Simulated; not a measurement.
# Calculated records

### GaP (F-43m): thermal expansion from first principles

It takes space group F-43m (No. 216, cubic). The conventional cell has a = 5.391 Å, b = 5.391 Å, c = 5.391 Å, α = 90.00°, β = 90.00°, γ = 90.00°. Nearest to Ga lie 4 P at 2.33 Å. P has 4 Ga at 2.33 Å nearest. Farther neighbours are not listed.

* method: DFT LDA, scalar-relativistic, plane waves, PAW
* program: unnamed code
* settings of one run: cutoff 487.2 eV, 8×8×8 k-mesh, fixed occupations, highest temperature 800 K, menu sort converge, 4×4×4 q-mesh
* cost: 8 runs, 20 min in all on 4 threads of Intel Xeon Platinum 8375C at 2.90GHz (Ice Lake), shared host (the runs of this entry)
* notes: The program’s warnings: phonon interpolation lacks quadrupole term and thermal expansion settings.
* settings of these figures: LDA, 487.2 eV, k 8×8×8, q 4×4×4
* volume expansion coefficient at 298 K: 14.89 1e-6/K
* C_P at 298 K: 21.77 J/mol-atom/K
* entropy at 298 K: 25.94 J/mol-atom/K
* isothermal bulk modulus at 298 K: 86.86 GPa
* Grüneisen parameter at 298 K: 0.7075
* volume at 298 K: 19.72 Å³/atom
* principal linear expansion coefficients at 298 K: 4.963, 4.963, 4.963 1e-6/K

Near room temperature GaP expands by 14.9 × 10⁻⁶/K in volume by LDA, with C_P = 21.8 J/(mol K) per mole of atoms and B_T = 86.9 GPa. At low temperature the volume shrinks on warming, because modes with negative Grüneisen parameters outweigh the rest; the coefficient turns positive near 60 K.

[Hosts, paths, dates, database ids (printed as entryN), source tags and the programs' standing remarks are cut or masked in the printed files.]

[A step with changed settings may run another functional than the one named; its input shows which.]
